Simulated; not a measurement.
# Where Cu_i (void) puts its levels in the gap of SnO2 (P4_2/mnm)

Charge states of Cu_i (void) in SnO2 (P4_2/mnm), set against the band edges. Model: a cell of 72 host atoms with 1 Cu put in.

Program: an electronic-structure code. Level of theory: place-levels on r2SCAN runs: charge-transition levels and formation energies with image-charge correction and potential alignment at the atomic sites; PAW set soft_1. Results are calculated unless marked as measured.

**Measured values to reproduce.**

“Study on the Photocatalytic Properties of Flower-Shaped SnO2” (2022, pmc:9565917) quotes from earlier work for SnO2, rutile (bulk crystal): band gap (experimental gap quoted from earlier work) 3.6 eV [literature value quoted in passing in the paper's theory part; sample, method and …].

### 1. Set-up

The cell holds 73 atoms: 24 Sn, 48 O and 1 Cu. Its edges and angles: a = 9.516 Å, b = 9.516 Å, c = 9.602 Å, α = 90.0°, β = 90.0°, γ = 90.0°. It derives from SnO2 (space group P4_2/mnm). Nearest the centre at fractional (0.000, 0.250, 0.750): Cu73 at 0.00 Å, O17 at 1.90 Å, O15 at 1.90 Å, O54 at 1.90 Å, O52 at 1.90 Å, Sn32 at 2.51 Å, Sn14 at 2.51 Å, Sn49 at 2.51 Å.

Structure file:

```xyz
73
Lattice="9.5155 0.0000 0.0000 0.0000 9.5155 0.0000 0.0000 0.0000 9.6020" Properties=species:S:1:pos:R:3 pbc="T T T"
Sn    2.3789    2.3789    1.6003
Sn    0.0000    0.0000    0.0000
O     0.9233    3.8345    1.6003
O     3.8345    0.9233    1.6003
O     1.4556    1.4556    0.0000
O     3.3022    3.3022    0.0000
Sn    2.3789    2.3789    4.8010
Sn    0.0000    0.0000    3.2007
O     0.9233    3.8345    4.8010
O     3.8345    0.9233    4.8010
O     1.4556    1.4556    3.2007
O     3.3022    3.3022    3.2007
Sn    2.3789    2.3789    8.0017
Sn    0.0000    0.0000    6.4014
O     0.9233    3.8345    8.0017
O     3.8345    0.9233    8.0017
O     1.4556    1.4556    6.4014
O     3.3022    3.3022    6.4014
Sn    2.3789    7.1366    1.6003
Sn    0.0000    4.7578    0.0000
O     0.9233    8.5922    1.6003
O     3.8345    5.6810    1.6003
O     1.4556    6.2134    0.0000
O     3.3022    8.0599    0.0000
Sn    2.3789    7.1366    4.8010
Sn    0.0000    4.7578    3.2007
O     0.9233    8.5922    4.8010
O     3.8345    5.6810    4.8010
O     1.4556    6.2134    3.2007
O     3.3022    8.0599    3.2007
Sn    2.3789    7.1366    8.0017
Sn    0.0000    4.7578    6.4014
O     0.9233    8.5922    8.0017
O     3.8345    5.6810    8.0017
O     1.4556    6.2134    6.4014
O     3.3022    8.0599    6.4014
Sn    7.1366    2.3789    1.6003
Sn    4.7578    0.0000    0.0000
O     5.6810    3.8345    1.6003
O     8.5922    0.9233    1.6003
O     6.2134    1.4556    0.0000
O     8.0599    3.3022    0.0000
Sn    7.1366    2.3789    4.8010
Sn    4.7578    0.0000    3.2007
O     5.6810    3.8345    4.8010
O     8.5922    0.9233    4.8010
O     6.2134    1.4556    3.2007
O     8.0599    3.3022    3.2007
Sn    7.1366    2.3789    8.0017
Sn    4.7578    0.0000    6.4014
O     5.6810    3.8345    8.0017
O     8.5922    0.9233    8.0017
O     6.2134    1.4556    6.4014
O     8.0599    3.3022    6.4014
Sn    7.1366    7.1366    1.6003
Sn    4.7578    4.7578    0.0000
O     5.6810    8.5922    1.6003
O     8.5922    5.6810    1.6003
O     6.2134    6.2134    0.0000
O     8.0599    8.0599    0.0000
Sn    7.1366    7.1366    4.8010
Sn    4.7578    4.7578    3.2007
O     5.6810    8.5922    4.8010
O     8.5922    5.6810    4.8010
O     6.2134    6.2134    3.2007
O     8.0599    8.0599    3.2007
Sn    7.1366    7.1366    8.0017
Sn    4.7578    4.7578    6.4014
O     5.6810    8.5922    8.0017
O     8.5922    5.6810    8.0017
O     6.2134    6.2134    6.4014
O     8.0599    8.0599    6.4014
Cu    0.0000    2.3789    7.2015
```

Known beforehand: the electronic dielectric constant, (4.60, 4.60, 4.91), and the static one, (13.48, 13.48, 10.42), from a response run on this crystal (DFPT, PBEsol) at that run's own cell.

The cell's shortest repeat is 9.5 Å.

### 2. Charge states

Levels follow from differences of total energies between charge states, each relaxed by itself.

Random displacements of about 0.05 Å break the site symmetry at the start, so that the relaxation can reach a distorted minimum if there is one. Forces are taken at one point at (¼, ¼, ¼). The cell holds 1 electron fewer than the neutral one, with a uniform background that keeps it neutral on the whole.

The sampling was tested on the host first: at the k-points planned (1x1x1 shifted 0.25 0.25 0.25) its energy lies 0.000 eV an atom from the dense-mesh value, under the bound of 0.02 eV set for this test; that bounds the host's error, not the defect's.

One state's input; the others differ in charge, spin, start and seed, and in occupations where the table says so.

Input file qp1.relax/input.yaml:

```yaml
crystal:
  lattice:
    - [4.75775154, 0.0, 0.0]
    - [0.0, 4.75775154, 0.0]
    - [0.0, 0.0, 3.20068146]
  atoms:
    - { symbol: Sn, position: [0.5, 0.5, 0.5] }
    - { symbol: Sn, position: [0.0, 0.0, 0.0] }
    - { symbol: O, position: [0.19405723, 0.80594277, 0.5] }
    - { symbol: O, position: [0.80594277, 0.19405723, 0.5] }
    - { symbol: O, position: [0.30594277, 0.30594277, 0.0] }
    - { symbol: O, position: [0.69405723, 0.69405723, 0.0] }
  supercell: [2, 2, 3]
  defects: [{ interstitial: { symbol: Cu, position: [0.0, 0.25, 0.75] } }]
total_charge: 1
basis:
  ecutwfc: 500
  xc_grid: 2
hamiltonian:
  xc: r2scan
  pseudopotentials: { kind: paw, paw: { folder: soft_1 } }
kpoints:
  mp_grid: { grid: [1, 1, 1], shift: [0.25, 0.25, 0.25] }
scf:
  occupations: { method: fixed }
  max_iter: 60
output:
  forces: true
  charged_corrections: { epsilon: [4.6, 4.6, 4.91], static_epsilon: [13.48, 13.48, 10.42] }
relax:
  f_tol: 0.02
  max_steps: 80
  random_displacement: { amplitude: 0.05, seed: 9220 }
checkpoint:
  write: "../qp1.relax.run"
  compress: false
  write_wavefunctions: true
  write_every: 100000
```

Launch:

```sh
$ dft run input.yaml --threads 4 --pin off --max-ram 15073MiB --backend cpu --events-out ev --progress --plain --runs-dir out
```

Defect states can disperse in a cell of this size, so the energy is taken again at a 2×2×2 shifted mesh, on the relaxed structure.

The run of this state that the levels use, under r2SCAN:

Input file qp1.point/input.yaml:

```yaml
crystal:
  checkpoint: "../qp1.relax.run"
  host: checkpoint
total_charge: 1
basis:
  ecutwfc: 500
  xc_grid: 2
hamiltonian:
  xc: r2scan
  pseudopotentials: { kind: paw, paw: { folder: soft_1 } }
kpoints:
  mp_grid: { grid: [2, 2, 2], shift: [0.5, 0.5, 0.5] }
scf:
  occupations: { method: fermi_dirac, width: 0.01 }
  max_iter: 60
output:
  forces: true
  eigenvalues: true
  charged_corrections:
    epsilon: [4.6, 4.6, 4.91]
    static_epsilon: [13.48, 13.48, 10.42]
    defect_position: [0.0, 0.25, 0.75]
  eigenstates: { localisation: true }
  populations: true
  band_densities: [{ bands: [v1, v1] }, { bands: [c1, c1] }]
  write_density: true
  write_potential: true
  volumetric_format: npy
checkpoint:
  read: "../qp1.relax.run"
  write: "../qp1.point.run"
  compress: false
  write_wavefunctions: false
  write_every: 100000
```

Relaxations under r2SCAN at one point at (¼, ¼, ¼); times on 4 threads of Arm Neoverse V1, shared host:

| charge | moment (μB) | occupations | outcome | steps | largest displacement against the far atoms (Å) | time |
| --- | --- | --- | --- | --- | --- | --- |
| 0 | 1 | fixed | converged | 6 | 0.14 | 8.4 min |
| +1 | 0 | fixed | converged | 11 | 0.56 | 6.6 min |
| +2 | 1 | fixed | converged | 7 | 0.80 | 11 min |

Single points under r2SCAN at a 2×2×2 shifted mesh; times on 4 threads of Arm Neoverse V1, shared host:

| charge | moment (μB) | occupations | outcome | time |
| --- | --- | --- | --- | --- |
| 0 | 1 | fermi-dirac | converged | 9 min |
| +1 | 0 | fermi-dirac | converged | 3.8 min |
| +2 | 1 | fermi-dirac | converged | 7.1 min |

Distances (Å) from Cu73 to the nearest atoms after relaxation with r2SCAN:

| charge | moment (μB) | 1. | 2. | 3. | 4. | 5. | 6. |
| --- | --- | --- | --- | --- | --- | --- | --- |
| 0 | 1 | O 2.00 | O 2.00 | O 2.02 | O 2.02 | Sn 2.64 | Sn 2.65 |
| +1 | 0 | O 1.88 | O 1.88 | O 2.22 | O 2.23 | O 2.53 | O 2.53 |
| +2 | 1 | O 1.85 | O 1.85 | O 2.21 | O 2.21 | O 2.22 | O 2.22 |

### 3. place-levels, r2SCAN

A charged cell interacts with its images and the background, and its potential has another zero than the host's. place-levels removes the first by a point-charge model, screened by the static dielectric constant since the ions have relaxed around the charge, and the second by comparing potentials at atoms far from the defect.

The host is a run of the defect-free crystal in the same cutoffs, grids and k-points, so that basis and sampling errors cancel in part in the differences. The host is run in a cell of 6 atoms on a matching mesh. Its band edges are searched through the zone by a band path, so the gap is smaller than, or equal to, that on the mesh. Chemical potentials are energies per atom of Cu (fcc), run with the same functional and cutoff.

Input file levels.point.yaml:

```yaml
host:
  run: host.point.run
states: [q0_M1.point.run, qp1.point.run, qp2_M1.point.run]
geometry_from:
  q0_M1.point.run: q0_M1.relax.run
  qp1.point.run: qp1.relax.run
  qp2_M1.point.run: qp2_M1.relax.run
  host.point.run: host.relax.run
chemical_potentials:
  Cu:
    energy: -6631.253193
    dataset: "<sha256 of the dataset>"
epsilon: [4.6, 4.6, 4.91]
static_epsilon: [13.48, 13.48, 10.42]
vertical:
  - { from: qp1.point.run, to: qp1.point_neutral.run }
  - { from: qp2_M1.point.run, to: qp2_M1.point_neutral.run }
```

Launch:

```sh
$ dft place-levels levels.point.yaml -- --threads 4 --pin off --max-ram 15073MiB
```

Numbers of over 12 decimals in the logs are rounded to 6 here.

What it wrote:

```text
[... repeated set-up lines and file paths are left out, and long positions are rounded to six places ...]
(+2/+1) 1.401 eV above the valence edge, 0.394 eV under the conduction edge
(+1/0) 1.859 eV above the valence edge (+2.644 eV without the band-filling correction), in the conduction band
formation energy of charge +2: -0.630 eV with the Fermi level at the valence edge
formation energy of charge +1: +0.771 eV with the Fermi level at the valence edge
formation energy of charge 0: +2.630 eV with the Fermi level at the valence edge
vertical +1 to 0: no energy, since no alignment is typed
  the change from vertical[0].from (qp1.point.run) to vertical[0].to (qp1.point_neutral.run): by its potential at epsilon [4.6, 4.6, 4.91] it stands at 0.000 0.250 0.825, with an rms radius of about 6.2 Å (3.6 3.6 3.5 Å across the planes of the cell's [...]
vertical +2 to 0: no energy, since no alignment is typed
  the change from vertical[1].from (qp2_M1.point.run) to vertical[1].to (qp2_M1.point_neutral.run): by its potential at epsilon [4.6, 4.6, 4.91] it stands at 0.999 0.250 0.832, with an rms radius of about 4.2 Å (2.5 2.3 2.5 Å across the planes of the cell's [...]
  edges by r2scan, gap 1.795 eV; the host is sampled to repeats of 26.91 Å
  the defect's cells are sampled to repeats of 26.91 Å, like sampling
  charge +2: -178880.5675 eV with its correction of +1.209 eV, at epsilon [13.48, 13.48, 10.42], aligned at sites: +0.2608 eV, mean over 36 atomic sites at or beyond 4.76 Å from the defect at [0.0000, 0.2500, 0.7500], with -0.000000 for the charge's moments [...]
  charge +1: -178870.2331 eV with its correction of +0.451 eV, at epsilon [13.48, 13.48, 10.42], aligned at sites: +0.2790 eV, mean over 36 atomic sites at or beyond 4.76 Å from the defect at [0.0000, 0.2500, 0.7500], with +0.000000 for the charge's moments [...]
  charge 0: +0.000 eV for its dipole among its images, +0.000 omitted
  of states[2] (qp2_M1.point.run): it parts from the run at its places by a charge that spreads by about 2.5 Å along one vector (1.7 Å or more is wide), by its potential at epsilon [4.6, 4.6, 4.91], taken for that of held ions (one typed too small widens it), [...]
  of states[1] (qp1.point.run): it parts from the run at its places by a charge that spreads by about 3.6 Å along one vector (1.6 Å or more is wide), by its potential at epsilon [4.6, 4.6, 4.91], taken for that of held ions (one typed too small widens it), [...]
  of states[0] (q0_M1.point.run): a band-filling correction moves a carrier to the host's band edge, which changes its energy by -0.785 eV; its displacements don't fall off away from the defect: farther atoms stand 0.024 Å off the host's places. [...]
  of vertical[0].from (qp1.point.run): its displacements don't fall off away from the defect: farther atoms stand 0.026 Å off the host's places. [...]
  of vertical[0].to (qp1.point_neutral.run): its displacements don't fall off away from the defect: farther atoms stand 0.026 Å off the host's places. [...]
  of vertical[1].from (qp2_M1.point.run): its displacements don't fall off away from the defect: farther atoms stand 0.042 Å off the host's places. [...]
  of vertical[1].to (qp2_M1.point_neutral.run): its displacements don't fall off away from the defect: farther atoms stand 0.042 Å off the host's places. [...]
```

Run time: 0.39 s. Hardware: 4 threads of Arm Neoverse V1, shared host.

Levels between the charges placed, in eV above the valence top:

|  | gap (eV) | (+2/+1) | (+1/0) |
| --- | --- | --- | --- |
| r2SCAN | 1.80 | 1.40 | 1.86 |

Corrections by state:

| charge | moment (μB) | image terms and alignment (eV) | band filling (eV) | ε used | over the lowest of its charge, as the program ranks them, band filling apart (eV) |
| --- | --- | --- | --- | --- | --- |
| +2 | 1.0 | 1.209 | - | principal values (10.42, 13.48, 13.48) | 0.000 |
| +1 | 0.0 | 0.451 | - | principal values (10.42, 13.48, 13.48) | 0.000 |
| 0 | 1.0 | 0.000 | -0.785 | - | 0.000 |

The charged structures listed were also run neutral, and place-levels reads from each pair, by the potential or the spins, how wide the charge is by which they differ; that can be the carrier of either run.

| charge | rms radius (Å) | spread where it is widest against the cell (Å) | wide from (Å) | reading |
| --- | --- | --- | --- | --- |
| +2 | 4.2 | 2.50 | 1.66 | wide |
| +1 | 6.2 | 3.59 | 1.65 | wide |

The neutral runs of these pairs need not share the spin of the lowest neutral state, and very wide values only mean spread over the cell.

From the program's caveats on the states, each cut to its opening words:

- charge +2 (1 μB): it parts from the run at its places by a charge that spreads by about 2.5 Å along one vector (1.7 Å or more is wide), by its potential at epsilon [4.6, 4.6, [...]
- charge +2 (1 μB): its displacements don't fall off away from the defect: farther atoms stand 0.042 Å off the host's places
- charge +2 (1 μB), 0 (1 μB): flagged: stability check not made
- charge +1: it parts from the run at its places by a charge that spreads by about 3.6 Å along one vector (1.6 Å or more is wide), by its potential at epsilon [4.6, 4.6, [...]
- charge +1: its displacements don't fall off away from the defect: farther atoms stand 0.026 Å off the host's places
- charge 0 (1 μB): a band-filling correction moves a carrier to the host's band edge, which changes its energy by -0.785 eV
- charge 0 (1 μB): its displacements don't fall off away from the defect: farther atoms stand 0.024 Å off the host's places

The host's formation energy from the elements is -1.867 eV per atom; it sets how far the chemical potentials can move.

Limit set by the element alone; other compounds of these elements are not counted. Chemical potentials from the elements' reference states: O 0.00 eV, Sn -5.60 eV, Cu 0.00 eV. Formation energy by charge state (O-rich; gap 1.80 eV):

| charge | at valence top (eV) | at conduction bottom (eV) | correction included (eV) |
| --- | --- | --- | --- |
| +2 | -0.63 | 2.96 | 1.21 |
| +1 | 0.77 | 2.57 | 0.45 |
| 0 | 2.63 | 2.63 | -0.78 |

```tsv
Fermi level (eV)	lowest formation energy (eV)
0.00	-0.63
0.16	-0.30
0.33	0.02
0.49	0.35
0.65	0.67
0.82	1.00
0.98	1.33
1.14	1.66
1.31	1.98
1.47	2.24
1.63	2.40
1.80	2.57
```

Limit set by the element alone; other compounds of these elements are not counted. Chemical potentials from the elements' reference states: Sn 0.00 eV, O -2.80 eV, Cu 0.00 eV. Formation energies (Sn-rich), with the Fermi level at the valence top and at the conduction bottom (gap 1.80 eV):

| charge | at valence top (eV) | at conduction bottom (eV) | correction included (eV) |
| --- | --- | --- | --- |
| +2 | -0.63 | 2.96 | 1.21 |
| +1 | 0.77 | 2.57 | 0.45 |
| 0 | 2.63 | 2.63 | -0.78 |

```
Fermi level (eV)  lowest formation energy (eV)
            0.00                         -0.63
            0.16                         -0.30
            0.33                          0.02
            0.49                          0.35
            0.65                          0.67
            0.82                          1.00
            0.98                          1.33
            1.14                          1.66
            1.31                          1.98
            1.47                          2.24
            1.63                          2.40
            1.80                          2.57
```

### 4. The same at the relaxations' own k-points

The relaxations' own energies give the levels at their sampling, for comparison.

Input file levels.relax_mesh.yaml:

```yaml
host:
  run: host.relax.run
states: [q0_M1.relax.run, qp1.relax.run, qp2_M1.relax.run]
chemical_potentials:
  Cu:
    energy: -6631.253193
    dataset: "<sha256 of the dataset>"
```

Launch:

```sh
$ dft place-levels levels.relax_mesh.yaml -- --threads 4 --pin off --max-ram 15073MiB
```

What it wrote:

```text
(+2/+1) 1.394 eV above the valence edge, 0.401 eV under the conduction edge
[...]
formation energy of charge +2: -0.632 eV with the Fermi level at the valence edge
formation energy of charge +1: +0.762 eV with the Fermi level at the valence edge
formation energy of charge 0: +2.633 eV with the Fermi level at the valence edge
  edges by r2scan, gap 1.795 eV; the host is sampled to repeats of 13.46 Å
[... the lines on each state left out ...]
```

The job ended after 0.13 s (4 threads).

Levels between neighbouring charges, in eV above the valence top:

|  | gap (eV) | (+2/+1) | (+1/0) |
| --- | --- | --- | --- |
| one point at (¼, ¼, ¼) | 1.80 | 1.39 | 1.87 |
| a 2×2×2 shifted mesh | 1.80 | 1.40 | 1.86 |

Going from one point at (¼, ¼, ¼) to a 2×2×2 shifted mesh moves the levels that carry no band-filling term by up to 0.01 eV and formation energies against the elements by up to 0.01 eV; band-filling terms, which differ between samplings, are in these energies.

### 5. Outcome

| Quantity | Value |
| --- | --- |
| gap of the host | 1.80 eV (r2SCAN) |
| level (plus 2/plus 1) | 1.40 eV above the valence top |
| level (plus 1/0) | 1.86 eV above the valence top, past the conduction bottom (2.64 eV above the valence top without the band-filling term) |
| lowest of the charges placed, just above the valence top (0.02 eV) | +2 |
| lowest of the charges placed, just below the conduction bottom (0.02 eV) | +1 |
| lowest formation energy at mid-gap of the charges run, O-rich | 1.17 eV |
| lowest formation energy at mid-gap of the charges run, Sn-rich | 1.17 eV |

In words: Of the charges placed (0, +1 and +2), the lowest changes at 1.40 eV (+2/+1) above the valence top, in a gap of 1.80 eV. (+2/+1) lies nearer to a band edge than the share of the finite-size correction in it (0.76 eV), and that correction holds for a localised charge alone. Charges above +2 and below 0 were not placed, so these runs say nothing of levels that involve them. States placed: +2 at 1 μB; +1 at 0 μB; 0 at 1 μB. Other spin states or structures, where not listed, weren't placed. The program finds carriers beyond a band edge of the host and adds a band-filling term at charge 0 (-0.78 eV); steps to such a charge show no bound level, and a defect level inside a band would be read the same way. Cu is taken at its element; compounds, which aren't counted here, bound the chemical potentials and would shift these formation energies. Going from one point at (¼, ¼, ¼) to a 2×2×2 shifted mesh moves the levels that carry no band-filling term by up to 0.01 eV and formation energies against the elements by up to 0.01 eV; band-filling terms, which differ between samplings, are in these energies. What this leaves open: r2SCAN makes the gap too small and tends to spread out bound carriers; where a gas molecule sets a chemical potential or the host's formation energy, its binding is uncorrected; spin–orbit coupling, which can matter with heavy atoms, is left out.

Computed beside measured:

```
                             quantity  measured           r2SCAN
band gap (least gap of the host) (eV)       3.6  1.80 (-1.80 eV)
```

Measured values from pmc:9565917 (2022).

How well it matches: The band gap is off by -1.80 eV. Local and semilocal functionals usually give gaps below the measured ones. Spin-orbit coupling, left out here, can change the gap with such heavy elements. Zero-point and thermal motion shift the measured gap.

[Logs are printed without paths, hosts, clocks, repeated set-up lines and the standing remarks that a program may print on its own settings, such as how far it seeks lower states.]

[Hosts, paths, dates, database ids (printed as entryN), source tags and the programs' standing remarks are cut or masked in the printed files.]

[Where a table of states has a column of steps, it counts the stored structures, which are thinned; the runs took as many ionic steps or more.]

[A defect's name tells the site on which it was built; relaxed atoms can leave that site.]

[For some hosts the program warned that the k-mesh of the response run may be too coarse for force constants and the static dielectric constant; such warnings are not shown here.]
